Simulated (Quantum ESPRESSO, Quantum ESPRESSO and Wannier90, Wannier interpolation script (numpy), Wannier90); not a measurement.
## Strain and the Hall conductivities of HfCo

Aim: follow the Hall conductivities of HfCo as the cell is strained.

Method: PBE, plane waves, spinors with spin–orbit coupling; Wannier interpolation, in Quantum ESPRESSO and Wannier90.

## Step 1: Starting point

The structure is cubic, space group Pm-3m (No. 221). Conventional cell: a = 3.164 Å, b = 3.164 Å, c = 3.164 Å, α = 90.00°, β = 90.00°, γ = 90.00°. Hf has 8 Co at 2.74 Å nearest. Co has 8 Hf at 2.74 Å nearest. Farther neighbours are not listed.

The cell is taken from the Crystallography Open Database. 

## Step 2: Self-consistent run, Quantum ESPRESSO

Anomalous and spin Hall currents need spin–orbit coupling here, so the states are spinors from the start. The run fixes the density and the energy scale for the windows of the Wannier step. With the coupling on, the direction of the moments lowers the symmetry and decides which components may be finite.

Starting order: parallel moments, majority spin along (0.00, 0.00, 1.00).

The input, scf.in:

```
&control
  calculation = 'scf', prefix = 'w', outdir = './tmp', pseudo_dir = './pseudo'
/
&system
  ibrav = 0, nat = 2, ntyp = 2
  ecutwfc = 82
  occupations = 'smearing', smearing = 'fd', degauss = 0.003675
  nbnd = 55
  noncolin = .true., lspinorb = .true.
  starting_magnetization(2) = 0.176, angle1(2) = 0.0000, angle2(2) = 0.0000
/
&electrons
  conv_thr = 1e-09, mixing_beta = 0.4, mixing_mode = 'plain', electron_maxstep = 100
/
CELL_PARAMETERS angstrom
 3.16400000 0.00000000 0.00000000
 0.00000000 3.16400000 0.00000000
 0.00000000 0.00000000 3.16400000
ATOMIC_SPECIES
 Hf 1.0 Hf.upf
 Co 1.0 Co.upf
ATOMIC_POSITIONS crystal
 Hf 0.50000000 0.50000000 0.50000000
 Co 0.00000000 0.00000000 0.00000000
K_POINTS automatic
 7 7 7 0 0 0
```

On the command line:

```bash
OMP_NUM_THREADS=1 mpirun -n 4 pw.x -nk 4 -in scf.in > scf.out
```

What it wrote:

```text
[excerpt: banner, timings and solver notes left out]
Program PWSCF v.7.5 starts
     bravais-lattice index     =            0
     lattice parameter (alat)  =       5.9791  a.u.
     unit-cell volume          =     213.7500 (a.u.)^3
     number of atoms/cell      =            2
     number of atomic types    =            2
     number of electrons       =        29.00
     number of Kohn-Sham states=           55
[...]
Called by *egterg:
     Called by h_psi:
                                        0.00s GPU  (     523 calls)
     General routines
     Parallel routines
=------------------------------------------------------------------------------=
   JOB DONE.
=------------------------------------------------------------------------------=
=------------------------------------------------------------------------------=
   JOB DONE.
=------------------------------------------------------------------------------=
[key lines of the parts left out:]
total magnetization       =    -0.00     0.00     0.79 Bohr mag/cell
!    total energy              =    -419.16157235 Ry
the Fermi energy is    17.1427 ev
convergence has been achieved in  14 iterations
```

Run time: 56 s. Hardware: 4 MPI ranks of Arm Neoverse V2, shared host.

This step gave:

```
Fermi energy           : 17.14 eV
magnetization          : 0, 0, 0.79 μB
absolute magnetization : 1.06 μB
```

The run ends ferromagnetic, in the typed pattern.

## Step 3: Non-self-consistent run

This interface needs every point of a uniform mesh, without symmetry, and many empty states for the outer window.

The input, nscf.in:

```
&control
  calculation = 'nscf', prefix = 'w', outdir = './tmp', pseudo_dir = './pseudo', verbosity = 'low'
/
&system
  ibrav = 0, nat = 2, ntyp = 2
  ecutwfc = 82
  occupations = 'smearing', smearing = 'fd', degauss = 0.003675
  nbnd = 90
  noncolin = .true., lspinorb = .true.
  starting_magnetization(2) = 0.176, angle1(2) = 0.0000, angle2(2) = 0.0000
  nosym = .true., noinv = .true.
/
&electrons
  conv_thr = 1e-09, mixing_beta = 0.4, mixing_mode = 'plain', electron_maxstep = 100, diago_full_acc = .true.
/
CELL_PARAMETERS angstrom
 3.16400000 0.00000000 0.00000000
 0.00000000 3.16400000 0.00000000
 0.00000000 0.00000000 3.16400000
ATOMIC_SPECIES
 Hf 1.0 Hf.upf
 Co 1.0 Co.upf
ATOMIC_POSITIONS crystal
 Hf 0.50000000 0.50000000 0.50000000
 Co 0.00000000 0.00000000 0.00000000
K_POINTS crystal
64
 0.0000000000 0.0000000000 0.0000000000 0.01562500
 0.0000000000 0.0000000000 0.2500000000 0.01562500
 0.0000000000 0.0000000000 0.5000000000 0.01562500
 ... (the rest of the uniform mesh)
```

On the command line:

```bash
OMP_NUM_THREADS=1 mpirun -n 4 pw.x -nk 4 -in nscf.in > nscf.out
```

What it wrote:

```text
[excerpt: banner, timings and solver notes left out]
[banner, memory and clock lines left out]
     bravais-lattice index     =            0
     lattice parameter (alat)  =       5.9791  a.u.
     unit-cell volume          =     213.7500 (a.u.)^3
     number of atoms/cell      =            2
     number of atomic types    =            2
     number of electrons       =        29.00
     number of Kohn-Sham states=           90
     kinetic-energy cutoff     =      82.0000  Ry
     charge density cutoff     =     328.0000  Ry
[...]
39.0849  39.1436  44.0073  44.0372  44.1036  44.1345  44.8183  44.8880
    46.2163  46.2511  46.5307  46.5644  46.9814  47.0029  48.6928  48.7344
    52.5482  52.5567  52.5856  52.5942  56.1580  56.2065  56.3242  56.3743
    58.6541  58.7417  59.1122  59.1206  59.2746  59.2874  61.0439  61.0834
    62.0417  62.0671
     the Fermi energy is    17.1411 ev
     (compare with:    17.1427 eV, computed in scf)
     XML data file, pseudopotentials, collected wavefunctions
                                        0.00s GPU  (     625 calls)
                                        0.00s GPU  (     625 calls)
```

Wall time 1.7 min (4 MPI ranks).

## Step 4: The interface to Wannier90

Overlaps between neighbouring points give spreads and the position operator; the spin matrices serve the spin current.

The input, pw2wan.in:

```
&inputpp
  outdir = './tmp', prefix = 'w', seedname = 'w'
  write_mmn = .true., write_amn = .true., write_spn = .true., spn_formatted = .true.
/
```

On the command line:

```bash
OMP_NUM_THREADS=1 mpirun -n 4 pw2wannier90.x -in pw2wan.in > pw2wannier90.out
```

What it wrote:

```text
[excerpt: banner, timings and solver notes left out]
[banner, memory and clock lines left out]
     Reading nscf_save data
     ./tmp/w.save/
     IMPORTANT: XC functional enforced from input :
     Exchange-correlation= PBE
                           (   1   4   3   4   0   0   0)
     Any further DFT definition will be discarded
     Please, verify this is what you really want
     Reading collected, re-writing distributed wavefunctions
      Spin CASE ( non-collinear )
  Wannier mode is: standalone
  -----------------
  *** Reading nnkp
  -----------------
[...]
0.500000    0.500000    0.500000  1  1  1    1.000000
[... cut ...]
  *** Compute  A projections
  Number of local k points =       64
  AMN calculated
  ---------------
  *** Compute  M
  ---------------
  Number of local k points =       64
  MMN calculated
  ------------------
  *** Compute  Spin
  ------------------
  Number of local k points =       64
  SPIN calculated
  *** Orbital terms are not computed
  *** SHC terms are not computed
  ----------------
  *** Write bands
  ----------------
  *** Plot info is not printed
  *** Parity info is not printed
  ------------
  *** Stop pp
  ------------
     Internal routines:
     Internal routines:
```

Run time: 21 s. Hardware: 4 MPI ranks.

## Step 5: Wannier90

The subspace is chosen for smoothness across the zone with the frozen states kept; with no localisation steps the functions are the projections of the trial orbitals on that subspace.

The input, w.win:

```
num_wann = 36
num_bands = 74
exclude_bands = 1-16
dis_win_max = 58.45
dis_froz_max = 20.14
dis_num_iter = 100
dis_conv_tol = 1e-7
dis_mix_ratio = 0.8
num_iter = 0
conv_tol = 1e-6
conv_window = 4
num_print_cycles = 50
guiding_centres = true
spinors = true
spn_formatted = true
write_u_matrices = true
begin projections
f=0.500000,0.500000,0.500000:s;p;d
f=0.000000,0.000000,0.000000:s;p;d
end projections
begin unit_cell_cart
ang
 3.16400000 0.00000000 0.00000000
 0.00000000 3.16400000 0.00000000
 0.00000000 0.00000000 3.16400000
end unit_cell_cart
begin atoms_frac
Hf 0.50000000 0.50000000 0.50000000
Co 0.00000000 0.00000000 0.00000000
end atoms_frac
mp_grid = 4 4 4
begin kpoints
 0.0000000000 0.0000000000 0.0000000000
 0.0000000000 0.0000000000 0.2500000000
 0.0000000000 0.0000000000 0.5000000000
 ... (the rest of the uniform mesh)
end kpoints
```

On the command line:

```bash
OMP_NUM_THREADS=1 mpirun -n 4 wannier90.x w > wannier90.out
```

What it wrote:

```text
[excerpt: banners, tables of k-points and intermediate centres left out]
                                    SYSTEM
                                    ------
                              Lattice Vectors (Ang)
                    a_1     3.164000   0.000000   0.000000
                    a_2     0.000000   3.164000   0.000000
                    a_3     0.000000   0.000000   3.164000
                   Unit Cell Volume:      31.67447  (Ang^3)
                        Reciprocal-Space Vectors (Ang^-1)
                    b_1     1.985836   0.000000   0.000000
[...]
 All done: wannier90 exiting
```

Hardware: 4 MPI ranks.

Read from the output:

| Item | Value |
| --- | --- |
| gauge-invariant spread | 28.52 Å² |
| diagonal spread | 7.07e-4 Å² |
| off-diagonal spread | 21.73 Å² |
| total spread | 50.25 Å² |

## Step 6: Berry-phase sums

Now the model is summed over the zone. Several meshes show the convergence; the finer ones use the symmetry of the state to skip equivalent points.

A script takes Wannier90's subspace and gauge as they are, with no iterations of its own, and reads the exact spin matrices. Pairs of states closer than 0.02 eV are damped in the spin and orbital sums (the key broadening serves the optics alone). Meshes are rounded to multiples of the Wannier mesh, and the results are averaged over the point group, which imposes its zeros and equalities. The key l_leaves_out drops the listed p shells from the orbital operator. Vectors are given as (σ_yz, σ_zx, σ_xy). The axis is that of the majority spin, which the programs print as a positive magnetization (up less down electrons); the magnetic moment of electrons points against their spin, so papers that count along it give the other sign.

The input, berry.in:

```
seed = w
model = wannier90
reduce_mesh = true
fermi_energy = 17.14271
temperature = 200
threads = 4
electrons = 13
moments = 0.000 -0.000 -0.050  0.000 0.000 0.920
meshes = 32 32 32  68 68 68  100 100 100
outer_window = 8.66 58.45
frozen_window = 8.66 20.14
l_leaves_out = 2 5  # p shells of the metals
broadening = 0.05
plane = -0.0 -0.5 -0.5  0 1 0  0 0 1
plane_points = 61
node_window = 0.2
node_mesh = 14
```

On the command line:

```bash
python berry.py berry.in
```

What it wrote:

```text
Wannier interpolation of Berry-phase quantities

 bands 74, functions 36, k-points 64 (4 4 4), neighbours 6
 states in the outer window: 64 to 72; frozen: 16 to 22
 subspace: Omega_I = 28.5190 A^2 [...]; least singular value of the projections 5.21e-02; [...]; share on the trial orbitals 0.9605
 total spread 50.2497 A^2
   n      centre (A)                     spread (A^2)
   1    1.5820    1.5820    1.5820     2.2981
   2    1.5820    1.5820    1.5820     2.2953
   3    1.5820    1.5820    1.5820     2.4009
   4    1.5820    1.5820    1.5820     2.3931
   5    1.5820    1.5820    1.5820     2.4010
   6    1.5820    1.5820    1.5820     2.3931
[...]
sums are averaged over 16 operations of the point group (8 with time reversal)
 Fermi level of the model for 13 electrons at 200 K: 17.0972 eV (-46 meV from the typed one)
 model ready after 10 s

 anomalous Hall conductivity at the Fermi level (S/cm)
   mesh            T = 0: yz          zx          xy    |  T: yz          zx          xy       seconds   points summed
   32   32   32          0.0         0.0        54.8  |         0.0         0.0       148.0      19.0     32768
   68   68   68          0.0         0.0       229.1  |         0.0         0.0       352.3      15.0     25920
  100  100  100          0.0         0.0       295.2  |         0.0         0.0       242.9      43.3     75712
 mesh 32 32 32: spin Hall z:xy x:yz y:zx     413.2     527.7     433.8; orbital    2713.8    2766.1    2775.2; Nernst   0.000   0.000  -1.112
 mesh 68 68 68: spin Hall z:xy x:yz y:zx     448.0     531.4     423.0; orbital    2727.9    2776.8    2771.4; Nernst   0.000   0.000  -3.616
 mesh 100 100 100: spin Hall z:xy x:yz y:zx     434.3     510.0     411.6; orbital    2730.8    2780.4    2767.0; Nernst   0.000   0.000  -2.260
 largest part removed by the averaging on the shifted mesh 32 32 32 (noise of model and mesh): ahc 15, shc 53, ohc 53

 at the Fermi level, T = 200 K: states below 13.000, density of states 1.600 /eV a cell
 anomalous Nernst conductivity yz zx xy (A/(m K)):     0.000     0.000    -2.260
 plasma energies xx yy zz (eV):    4.618    4.618    4.674
 spin moment of the model (muB):    0.000    0.000    0.845
 orbital moment about the atoms (muB):   0.0000   0.0000   0.0687
 spin Hall conductivity ((hbar/e) S/cm); rows current, columns field
   x         0.0        0.0        0.0
             0.0        0.0      510.0
             0.0     -411.6        0.0
   y         0.0        0.0     -510.0
             0.0        0.0        0.0
           411.6        0.0        0.0
   z         0.0      434.3        0.0
          -434.3        0.0        0.0
             0.0        0.0        0.0
 orbital (atom-centred) Hall conductivity ((hbar/e) S/cm); rows current, columns field
   x         0.0        0.0        0.0
             0.0        0.0     2780.4
             0.0    -2767.0        0.0
   y         0.0        0.0    -2780.4
             0.0        0.0        0.0
          2767.0        0.0        0.0
   z         0.0     2730.8        0.0
         -2730.8        0.0        0.0
             0.0        0.0        0.0
[...]
curvature map on 61 x 61 points: largest |Omega| x y z (A^2)        0.0       31.9       17.9

 touching points of neighbouring bands within 0.2 eV: 40 found (6 s; the search isn't exhaustive)
    k (fractional)              lower band  E-EF (eV)  Chern number
  -0.4908  -0.4908   0.5000       15      -0.079 line or unresolved
   0.4908   0.4908  -0.5000       15      -0.079 line or unresolved
   0.3104   0.2973   0.3105       13       0.056 line or unresolved
  -0.1342   0.0389  -0.5000       14      -0.007 line or unresolved
   0.0389  -0.1342   0.5000       14      -0.007 line or unresolved
   0.0000   0.5000  -0.1358       14      -0.039 line or unresolved
   0.5000   0.0000  -0.1358       14      -0.039 line or unresolved
  -0.1512  -0.4532   0.0000       14       0.093 line or unresolved
  -0.4532  -0.1512   0.0000       14       0.093 line or unresolved
   0.0000   0.0704  -0.3550       13      -0.129 line or unresolved
   0.0704   0.0000  -0.3550       13      -0.129 line or unresolved
  -0.5000   0.0000   0.1358       14      -0.039 line or unresolved
   0.0000  -0.5000   0.1358       14      -0.039 line or unresolved
   0.1350   0.0242  -0.5000       14      -0.028 line or unresolved
   0.0242   0.1350  -0.5000       14      -0.028 line or unresolved
  -0.3572   0.0000   0.0675       13      -0.145 line or unresolved
   0.0000  -0.3572   0.0675       13      -0.145 line or unresolved
   0.2670   0.2429   0.5000       14       0.073 line or unresolved
   0.2429   0.2670   0.5000       14       0.073 line or unresolved
   0.1101   0.1060   0.5000       14       0.104 line or unresolved
   0.1743   0.5000   0.3660       14       0.053 line or unresolved
   0.5000   0.1743   0.3660       14       0.053 line or unresolved
  -0.4863  -0.4064   0.0000       12      -0.065 line or unresolved
  -0.4064  -0.4863   0.0000       12      -0.065 line or unresolved
  -0.4908   0.4908   0.5000       15      -0.079 line or unresolved
   0.4908  -0.4908   0.5000       15      -0.079 line or unresolved
  -0.3799   0.5000   0.1662       14       0.051 line or unresolved
   0.5000  -0.3799   0.1662       14       0.051 line or unresolved
  -0.4987  -0.0700  -0.5000       12       0.008 line or unresolved
  -0.0700  -0.4987   0.5000       12       0.008 line or unresolved
   0.0000  -0.3572  -0.0675       13      -0.145 line or unresolved
  -0.3572   0.0000  -0.0675       13      -0.145 line or unresolved
   0.1542  -0.4964   0.5000       14      -0.036 line or unresolved
  -0.4964   0.1542   0.5000       14      -0.036 line or unresolved
   0.4975   0.0686   0.5000       12       0.016 line or unresolved
   0.0686   0.4975   0.5000       12       0.016 line or unresolved
   0.2347  -0.2765  -0.5000       14       0.072 line or unresolved
  -0.2765   0.2347  -0.5000       14       0.072 line or unresolved
   0.5000   0.1743  -0.3660       14       0.053 line or unresolved
   0.1743   0.5000  -0.3660       14       0.053 line or unresolved

 done after 97 s
```

Wall time 97 s (4 threads); peak memory 0.36 GiB.

The model could not be held against a path, so its sums are not taken as properties.

Numbers from this step:

* least singular value of the projections: 0.05206

## Step 7: Self-consistent run, Quantum ESPRESSO

The cell is changed (axial strain -0.040, counted from the unstrained cell), and the chain is run anew.

Starting order: parallel moments, majority spin along (0.00, 0.00, 1.00).

The cell differs from the one that the last finished run ended in (a 3.164 → 3.229 Å, b 3.164 → 3.229 Å, c 3.164 → 3.037 Å).

Edit scf.in of step 2 so:

```diff
@@ -15,5 +15,5 @@
 CELL_PARAMETERS angstrom
- 3.16400000 0.00000000 0.00000000
- 0.00000000 3.16400000 0.00000000
- 0.00000000 0.00000000 3.16400000
+ 3.22924398 0.00000000 0.00000000
+ 0.00000000 3.22924398 0.00000000
+ 0.00000000 0.00000000 3.03744000
 ATOMIC_SPECIES
```

On the command line:

```bash
OMP_NUM_THREADS=1 mpirun -n 4 pw.x -nk 4 -in scf.in > scf.out
```

What it wrote:

```text
[excerpt: banner, timings and solver notes left out]
[banner, memory and clock lines left out]
     bravais-lattice index     =            0
     lattice parameter (alat)  =       6.1024  a.u.
     unit-cell volume          =     213.7500 (a.u.)^3
     number of atoms/cell      =            2
     number of atomic types    =            2
     number of electrons       =        29.00
[...]
xc contribution           =     -84.67379653 Ry
     ewald contribution        =    -260.15872188 Ry
     total magnetization       =     0.00     0.00     0.75 Bohr mag/cell
     absolute magnetization    =     1.04 Bohr mag/cell
     convergence has been achieved in  14 iterations
     XML data file, charge density, pseudopotentials, collected wavefunctions
                                        0.00s GPU  (     548 calls)
                                        0.00s GPU  (     548 calls)
[key lines of the parts left out:]
!    total energy              =    -419.15900229 Ry
the Fermi energy is    17.0745 ev
```

It took 56 s on 4 MPI ranks.

This step gave:

```yaml
fermi_energy: 17.07 eV
magnetization: 0, 0, 0.75 μB
absolute_magnetization: 1.04 μB
```

The run ends ferromagnetic, in the typed pattern.

(Part 1 of 2 ends here.)

[Logs and program files are shortened in this print: banners, set-up blocks, solver, clock and traceback lines can be left out without a mark of their own.]

[Logs are printed without paths, hosts, clocks, repeated set-up lines and the standing remarks that a program may print on its own settings, such as how far it seeks lower states.]

[Hosts, paths, dates, database ids (printed as entryN), source tags and the programs' standing remarks are cut or masked in the printed files.]

[Where a cell is said to come from a database of computed structures, the database is the Materials Project.]

[Lattice constants of own cells that a recipe calls measured were typed without a cited source.]
